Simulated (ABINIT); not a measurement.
# Beyond one shot: CdTe (F-43m)

Wanted: G0W0 and self-consistent gaps of CdTe (F-43m), with the cost of the cycles.

Method: PBE and many-body steps on it, plane waves, in ABINIT 10.8.3.

This is a report of a sequence of runs, with most program output left out.

The database entry behind the starting cell differs from later determinations by our own check (an axis about 1.1 % short against later determinations), so it need not match the best structure at ambient conditions.

### Step 1. The structure

Symmetry: F-43m, No. 216, cubic system. The conventional cell has a = 6.410 Å, b = 6.410 Å, c = 6.410 Å, α = 90.00°, β = 90.00°, γ = 90.00°. Nearest to Cd lie 4 Te at 2.78 Å. Nearest to Te lie 4 Cd at 2.78 Å. Farther neighbours and most contacts between anions are not listed.

The cell and positions come from the Crystallography Open Database and are kept as given unless a step says otherwise. Spin-orbit coupling is left out unless a step names it.

### Step 2. Empty states on the mesh, 4×4×4 mesh, 102 bands

This step: ABINIT 10.8.3; DFT, PBE, plane waves, norm-conserving pseudopotentials.

The sums over transitions need many empty states on a uniform mesh; this step solves for them.

The input, run.abi:

```
acell 3*1.0 Angstrom
rprim 
  -0.000000000000 3.205000000000 3.205000000000
  3.205000000000 -0.000000000000 3.205000000000
  3.205000000000 3.205000000000 -0.000000000000
ntypat 2
znucl 48 52
natom 2
typat 1 2
xred 
  0.000000000000 0.000000000000 0.000000000000
  0.250000000000 0.250000000000 0.250000000000
pp_dirpath "pseudos"
pseudos "Cd.upf, Te.upf"
ecut 47
ngkpt 4 4 4
nshiftk 1
shiftk 0 0 0
kptopt 1
chksymbreak 0
iscf -2
irdden 1
istwfk *1
nband 102
nbdbuf 8
tolwfr 1e-09
nstep 60
prtvol 0
indata_prefix "in"
outdata_prefix "out"
tmpdata_prefix "tmp"
```

Started as:

```
$ OMP_NUM_THREADS=1 mpirun -n 4 abinit run.abi > log
```

Wall time 55 s (4 MPI ranks of Arm Neoverse V1, shared host); peak memory 0.4 GiB; 3.6 min of CPU time.

This step gave:

```
gap                                                           : 0.8708 eV
k of the valence top                                          : 0, 0, 0
k of the conduction bottom                                    : 0, 0, 0
least direct gap                                              : 0.8708 eV
k points computed                                             : 8
lowest point of the top converged band, above the valence top : 57.3567 eV
```

On this mesh the gap is 0.871 eV.

The density comes from a self-consistent run that is not shown.

### Step 3. Screening, 4×4×4 mesh, 94 bands, screening to 108.8 eV

The RPA dielectric matrix is built and inverted for each q.

This step: RPA screening on PBE, plane waves, norm-conserving pseudopotentials.

run.abi, as its differences from that of step 2:

```diff
@@ -20,10 +20,11 @@
 chksymbreak 0
-iscf -2
-irdden 1
 istwfk *1
-nband 102
-nbdbuf 8
-tolwfr 1e-09
-nstep 60
-prtvol 0
+occopt 1
+irdwfk 1
+optdriver 3
+nband 94
+ecuteps 4
+inclvkb 2
+awtr 1
+symchi 1
 indata_prefix "in"
```

The job ended after 55 s (4 MPI ranks; peak memory 1.4 GiB; 3.6 min of CPU time).

Numbers from this step:

* ε∞ with local fields, on this mesh, along the program's q direction: 23.55
* the same without local fields: 24.82
* plasma frequency: 27.46 eV
* plane waves in the screening matrix: 169

Local fields lower ε∞ by 5 %.

### Step 4. G0W0

The self-energy is evaluated for the states that the input lists, and the levels follow from it, in one-shot runs by the linearised quasiparticle equation.

This step: G0W0 on PBE, plane waves, norm-conserving pseudopotentials.

run.abi, as its differences from that of step 3:

```diff
@@ -23,8 +23,15 @@
 irdwfk 1
-optdriver 3
+optdriver 4
 nband 94
+gwcalctyp 0
+ecutsigx 47
+symsigma 1
+nkptgw 1
+kptgw 
+  0.0000000000 0.0000000000 0.0000000000
+bdgw 
+  16 22
 ecuteps 4
-inclvkb 2
-awtr 1
-symchi 1
+irdscr 1
+ppmodel 1
 indata_prefix "in"
```

The job ended after 6.2 s (4 MPI ranks; peak memory 1.2 GiB; 25 s of CPU time).

Numbers from this step:

| Property | Result |
| --- | --- |
| G0W0 gap on the points computed | 1.993 eV |
| starting gap on the mesh | 0.8708 eV |
| k of the valence top | 0, 0, 0 |
| k of the conduction bottom | 0, 0, 0 |
| Z at the valence top | 0.799 |
| Z at the conduction bottom | 0.811 |
| least direct G0W0 gap on the computed points | 1.993 eV |

The gap on the mesh goes from 0.87 eV to 1.99 eV, a correction of +1.12 eV.

### Step 5. QSGW, cycle 1

This step: QSGW on PBE, plane waves, norm-conserving pseudopotentials.

run.abi, as its differences from that of step 4:

```diff
@@ -25,10 +25,24 @@
 nband 94
-gwcalctyp 0
+gwcalctyp 28
 ecutsigx 47
-symsigma 1
-nkptgw 1
+symsigma 0
+nkptgw 8
 kptgw 
   0.0000000000 0.0000000000 0.0000000000
+  0.2500000000 0.0000000000 0.0000000000
+  0.5000000000 0.0000000000 0.0000000000
+  0.2500000000 0.2500000000 0.0000000000
+  0.5000000000 0.2500000000 0.0000000000
+  -0.2500000000 0.2500000000 0.0000000000
+  0.5000000000 0.5000000000 0.0000000000
+  -0.2500000000 0.5000000000 0.2500000000
 bdgw 
-  16 22
+  11 28
+  11 28
+  11 28
+  11 28
+  11 28
+  11 28
+  11 28
+  11 28
 ecuteps 4
```

It took 5.4 min on 4 MPI ranks; peak memory 2.5 GiB; 22 min of CPU time.

This step gave:

| Quantity | Value |
| --- | --- |
| quasiparticle gap on the mesh | 2.223 eV |
| gap of the density functional on the mesh | 0.8708 eV |
| k of the valence top | 0, 0, 0 |
| k of the conduction bottom | 0, 0, 0 |
| Z at the valence top | 1 |
| Z at the conduction bottom | 1 |
| least direct quasiparticle gap on the computed points | 2.223 eV |

Against G0W0 in ABINIT (4×4×4 mesh, 94 bands, screening to 108.8 eV, Godby-Needs plasmon pole), the gap moves by +0.230 eV.

### Step 6. Screening, 4×4×4 mesh, 94 bands, screening to 108.8 eV

This step: RPA screening on PBE, plane waves, norm-conserving pseudopotentials.

The input, run.abi:

```
acell 3*1.0 Angstrom
rprim 
  -0.000000000000 3.205000000000 3.205000000000
  3.205000000000 -0.000000000000 3.205000000000
  3.205000000000 3.205000000000 -0.000000000000
ntypat 2
znucl 48 52
natom 2
typat 1 2
xred 
  0.000000000000 0.000000000000 0.000000000000
  0.250000000000 0.250000000000 0.250000000000
pp_dirpath "pseudos"
pseudos "Cd.upf, Te.upf"
ecut 47
ngkpt 4 4 4
nshiftk 1
shiftk 0 0 0
kptopt 1
chksymbreak 0
istwfk *1
occopt 1
irdwfk 1
optdriver 3
nband 94
ecuteps 4
inclvkb 2
awtr 1
symchi 1
gwcalctyp 28
mbpt_sciss 1.396 eV
nqptdm 1
qptdm 
  0 0 0
indata_prefix "in"
outdata_prefix "out"
tmpdata_prefix "tmp"
```

Elapsed: 11 s, on 4 MPI ranks; peak memory 1.2 GiB; 43 s of CPU time.

This step gave:

| Item | Value |
| --- | --- |
| ε∞ with local fields, on this mesh, along the program's q direction | 12.78 |
| the same without local fields | 13.51 |
| plasma frequency | 27.46 eV |
| plane waves in the screening matrix | 169 |

This screening uses the functional's bands under a rigid shift, the mean opening of the cycle before.

### Step 7. Screening, 4×4×4 mesh, 94 bands, screening to 108.8 eV

This step: RPA screening on PBE from quasiparticle energies and orbitals, plane waves, norm-conserving pseudopotentials.

run.abi, as its differences from that of step 6:

```diff
@@ -29,7 +29,13 @@
 symchi 1
+irdqps 1
 gwcalctyp 28
-mbpt_sciss 1.396 eV
-nqptdm 1
+nqptdm 7
 qptdm 
-  0 0 0
+  0.2500000000 0.0000000000 0.0000000000
+  0.5000000000 0.0000000000 0.0000000000
+  0.2500000000 0.2500000000 0.0000000000
+  0.5000000000 0.2500000000 0.0000000000
+  -0.2500000000 0.2500000000 0.0000000000
+  0.5000000000 0.5000000000 0.0000000000
+  -0.2500000000 0.5000000000 0.2500000000
 indata_prefix "in"
```

The input, mrgscr.stdin:

```
2
merged
q0_SCR
out_SCR
1
```

Started as:

```
$ OMP_NUM_THREADS=1 mpirun -n 4 abinit run.abi > log; mrgscr < mrgscr.stdin
```

The job ended after 46 s (4 MPI ranks; peak memory 1.3 GiB; 3.1 min of CPU time).

This step gave:

* plasma frequency: 27.46 eV
* plane waves in the screening matrix: 169

This screening reads the quasiparticle levels of the cycle before.

### Step 8. QSGW, cycle 2

The corrected levels of the last cycle go back in.

This step: QSGW on PBE, plane waves, norm-conserving pseudopotentials.

run.abi, as its differences from that of step 7:

```diff
@@ -23,12 +23,10 @@
 irdwfk 1
-optdriver 3
+optdriver 4
 nband 94
-ecuteps 4
-inclvkb 2
-awtr 1
-symchi 1
-irdqps 1
 gwcalctyp 28
-nqptdm 7
-qptdm 
+ecutsigx 47
+symsigma 0
+nkptgw 8
+kptgw 
+  0.0000000000 0.0000000000 0.0000000000
   0.2500000000 0.0000000000 0.0000000000
@@ -40,2 +38,15 @@
   -0.2500000000 0.5000000000 0.2500000000
+bdgw 
+  11 28
+  11 28
+  11 28
+  11 28
+  11 28
+  11 28
+  11 28
+  11 28
+ecuteps 4
+irdscr 1
+ppmodel 1
+irdqps 1
 indata_prefix "in"
```

Started as:

```
$ OMP_NUM_THREADS=1 mpirun -n 4 abinit run.abi > log
```

Run time: 5.4 min. Hardware: 4 MPI ranks; peak memory 2.5 GiB; 22 min of CPU time.

Numbers from this step:

| Quantity | Value |
| --- | --- |
| quasiparticle gap on the mesh | 2.315 eV |
| gap of the density functional on the mesh | 0.8708 eV |
| k of the valence top | 0, 0, 0 |
| k of the conduction bottom | 0, 0, 0 |
| least direct quasiparticle gap on the computed points | 2.315 eV |

Against the cycle before, the gap moves by +0.092 eV.

### Step 9. Screening, 4×4×4 mesh, 94 bands, screening to 108.8 eV

This step: RPA screening on PBE, plane waves, norm-conserving pseudopotentials.

The input, run.abi:

```
acell 3*1.0 Angstrom
rprim 
  -0.000000000000 3.205000000000 3.205000000000
  3.205000000000 -0.000000000000 3.205000000000
  3.205000000000 3.205000000000 -0.000000000000
ntypat 2
znucl 48 52
natom 2
typat 1 2
xred 
  0.000000000000 0.000000000000 0.000000000000
  0.250000000000 0.250000000000 0.250000000000
pp_dirpath "pseudos"
pseudos "Cd.upf, Te.upf"
ecut 47
ngkpt 4 4 4
nshiftk 1
shiftk 0 0 0
kptopt 1
chksymbreak 0
istwfk *1
occopt 1
irdwfk 1
optdriver 3
nband 94
ecuteps 4
inclvkb 2
awtr 1
symchi 1
gwcalctyp 28
mbpt_sciss 1.510 eV
nqptdm 1
qptdm 
  0 0 0
indata_prefix "in"
outdata_prefix "out"
tmpdata_prefix "tmp"
```

Run time: 11 s. Hardware: 4 MPI ranks; peak memory 1.2 GiB; 42 s of CPU time.

This step gave:

```yaml
eps_infinity_with_local_fields_on_this_mesh_along_the_program_s_q_direction: 12.39
the_same_without_local_fields: 13.10
plasma_frequency: 27.46 eV
plane_waves_in_the_screening_matrix: 169
```

This screening uses the functional's bands under a rigid shift, the mean opening of the cycle before.

### Step 10. Screening, 4×4×4 mesh, 94 bands, screening to 108.8 eV

This step: RPA screening on PBE from quasiparticle energies and orbitals, plane waves, norm-conserving pseudopotentials.

run.abi, as its differences from that of step 9:

```diff
@@ -29,7 +29,13 @@
 symchi 1
+irdqps 1
 gwcalctyp 28
-mbpt_sciss 1.510 eV
-nqptdm 1
+nqptdm 7
 qptdm 
-  0 0 0
+  0.2500000000 0.0000000000 0.0000000000
+  0.5000000000 0.0000000000 0.0000000000
+  0.2500000000 0.2500000000 0.0000000000
+  0.5000000000 0.2500000000 0.0000000000
+  -0.2500000000 0.2500000000 0.0000000000
+  0.5000000000 0.5000000000 0.0000000000
+  -0.2500000000 0.5000000000 0.2500000000
 indata_prefix "in"
```

mrgscr.stdin is that of step 7.

Started as:

```
$ OMP_NUM_THREADS=1 mpirun -n 4 abinit run.abi > log; mrgscr < mrgscr.stdin
```

Wall time 46 s (4 MPI ranks); peak memory 1.3 GiB; 3.1 min of CPU time.

This step gave:

- plasma frequency: 27.46 eV
- plane waves in the screening matrix: 169

This screening reads the quasiparticle levels of the cycle before.

### Step 11. QSGW, cycle 3

This step: QSGW on PBE, plane waves, norm-conserving pseudopotentials.

run.abi, as its differences from that of step 10:

```diff
@@ -23,12 +23,10 @@
 irdwfk 1
-optdriver 3
+optdriver 4
 nband 94
-ecuteps 4
-inclvkb 2
-awtr 1
-symchi 1
-irdqps 1
 gwcalctyp 28
-nqptdm 7
-qptdm 
+ecutsigx 47
+symsigma 0
+nkptgw 8
+kptgw 
+  0.0000000000 0.0000000000 0.0000000000
   0.2500000000 0.0000000000 0.0000000000
@@ -40,2 +38,15 @@
   -0.2500000000 0.5000000000 0.2500000000
+bdgw 
+  11 28
+  11 28
+  11 28
+  11 28
+  11 28
+  11 28
+  11 28
+  11 28
+ecuteps 4
+irdscr 1
+ppmodel 1
+irdqps 1
 indata_prefix "in"
```

Started as:

```
$ OMP_NUM_THREADS=1 mpirun -n 4 abinit run.abi > log
```

Wall time 5.4 min (4 MPI ranks); peak memory 2.5 GiB; 22 min of CPU time.

Numbers from this step:

```yaml
quasiparticle_gap_on_the_mesh: 2.397 eV
gap_of_the_density_functional_on_the_mesh: 0.8708 eV
k_of_the_valence_top: 0, 0, 0
k_of_the_conduction_bottom: 0, 0, 0
least_direct_quasiparticle_gap_on_the_computed_points: 2.397 eV
```

Against the cycle before, the gap moves by +0.082 eV.

### Step 12. Screening, 4×4×4 mesh, 94 bands, screening to 108.8 eV

This step: RPA screening on PBE, plane waves, norm-conserving pseudopotentials.

The input, run.abi:

```
acell 3*1.0 Angstrom
rprim 
  -0.000000000000 3.205000000000 3.205000000000
  3.205000000000 -0.000000000000 3.205000000000
  3.205000000000 3.205000000000 -0.000000000000
ntypat 2
znucl 48 52
natom 2
typat 1 2
xred 
  0.000000000000 0.000000000000 0.000000000000
  0.250000000000 0.250000000000 0.250000000000
pp_dirpath "pseudos"
pseudos "Cd.upf, Te.upf"
ecut 47
ngkpt 4 4 4
nshiftk 1
shiftk 0 0 0
kptopt 1
chksymbreak 0
istwfk *1
occopt 1
irdwfk 1
optdriver 3
nband 94
ecuteps 4
inclvkb 2
awtr 1
symchi 1
gwcalctyp 28
mbpt_sciss 1.596 eV
nqptdm 1
qptdm 
  0 0 0
indata_prefix "in"
outdata_prefix "out"
tmpdata_prefix "tmp"
```

The job ended after 11 s (4 MPI ranks; peak memory 1.2 GiB; 42 s of CPU time).

Numbers from this step:

```yaml
eps_infinity_with_local_fields_on_this_mesh_along_the_program_s_q_direction: 12.12
the_same_without_local_fields: 12.81
plasma_frequency: 27.46 eV
plane_waves_in_the_screening_matrix: 169
```

This screening uses the functional's bands under a rigid shift, the mean opening of the cycle before.

### Step 13. Screening, 4×4×4 mesh, 94 bands, screening to 108.8 eV

This step: RPA screening on PBE from quasiparticle energies and orbitals, plane waves, norm-conserving pseudopotentials.

run.abi, as its differences from that of step 12:

```diff
@@ -29,7 +29,13 @@
 symchi 1
+irdqps 1
 gwcalctyp 28
-mbpt_sciss 1.596 eV
-nqptdm 1
+nqptdm 7
 qptdm 
-  0 0 0
+  0.2500000000 0.0000000000 0.0000000000
+  0.5000000000 0.0000000000 0.0000000000
+  0.2500000000 0.2500000000 0.0000000000
+  0.5000000000 0.2500000000 0.0000000000
+  -0.2500000000 0.2500000000 0.0000000000
+  0.5000000000 0.5000000000 0.0000000000
+  -0.2500000000 0.5000000000 0.2500000000
 indata_prefix "in"
```

mrgscr.stdin is that of step 10.

Started as:

```
$ OMP_NUM_THREADS=1 mpirun -n 4 abinit run.abi > log; mrgscr < mrgscr.stdin
```

Wall time 46 s (4 MPI ranks); peak memory 1.3 GiB.

This step gave:

* plasma frequency: 27.46 eV
* plane waves in the screening matrix: 169

This screening reads the quasiparticle levels of the cycle before.

[end of part 1 of 2]

[Paths, hosts, dates, memory and timing lines, banners, echoed tables and standing remarks are left out of the program output.]

[Logs are printed without paths, hosts, clocks, repeated set-up lines and the standing remarks that a program may print on its own settings, such as how far it seeks lower states.]

[Runs of the session that timed out or met a known fault of the program may be left out.]

[Hosts, paths, dates, database ids (printed as entryN), source tags and the programs' standing remarks are cut or masked in the printed files.]

[G0W0 gaps are taken among the corrected bands and points alone; a level outside them can change the order at an edge.]

[Where the unnamed code stands beside ABINIT at settings called matched, ABINIT's density can come from a denser mesh and the files from another edition; pairs whose starting gaps differed by over 0.03 eV were left out, so agreement reads better than it is.]
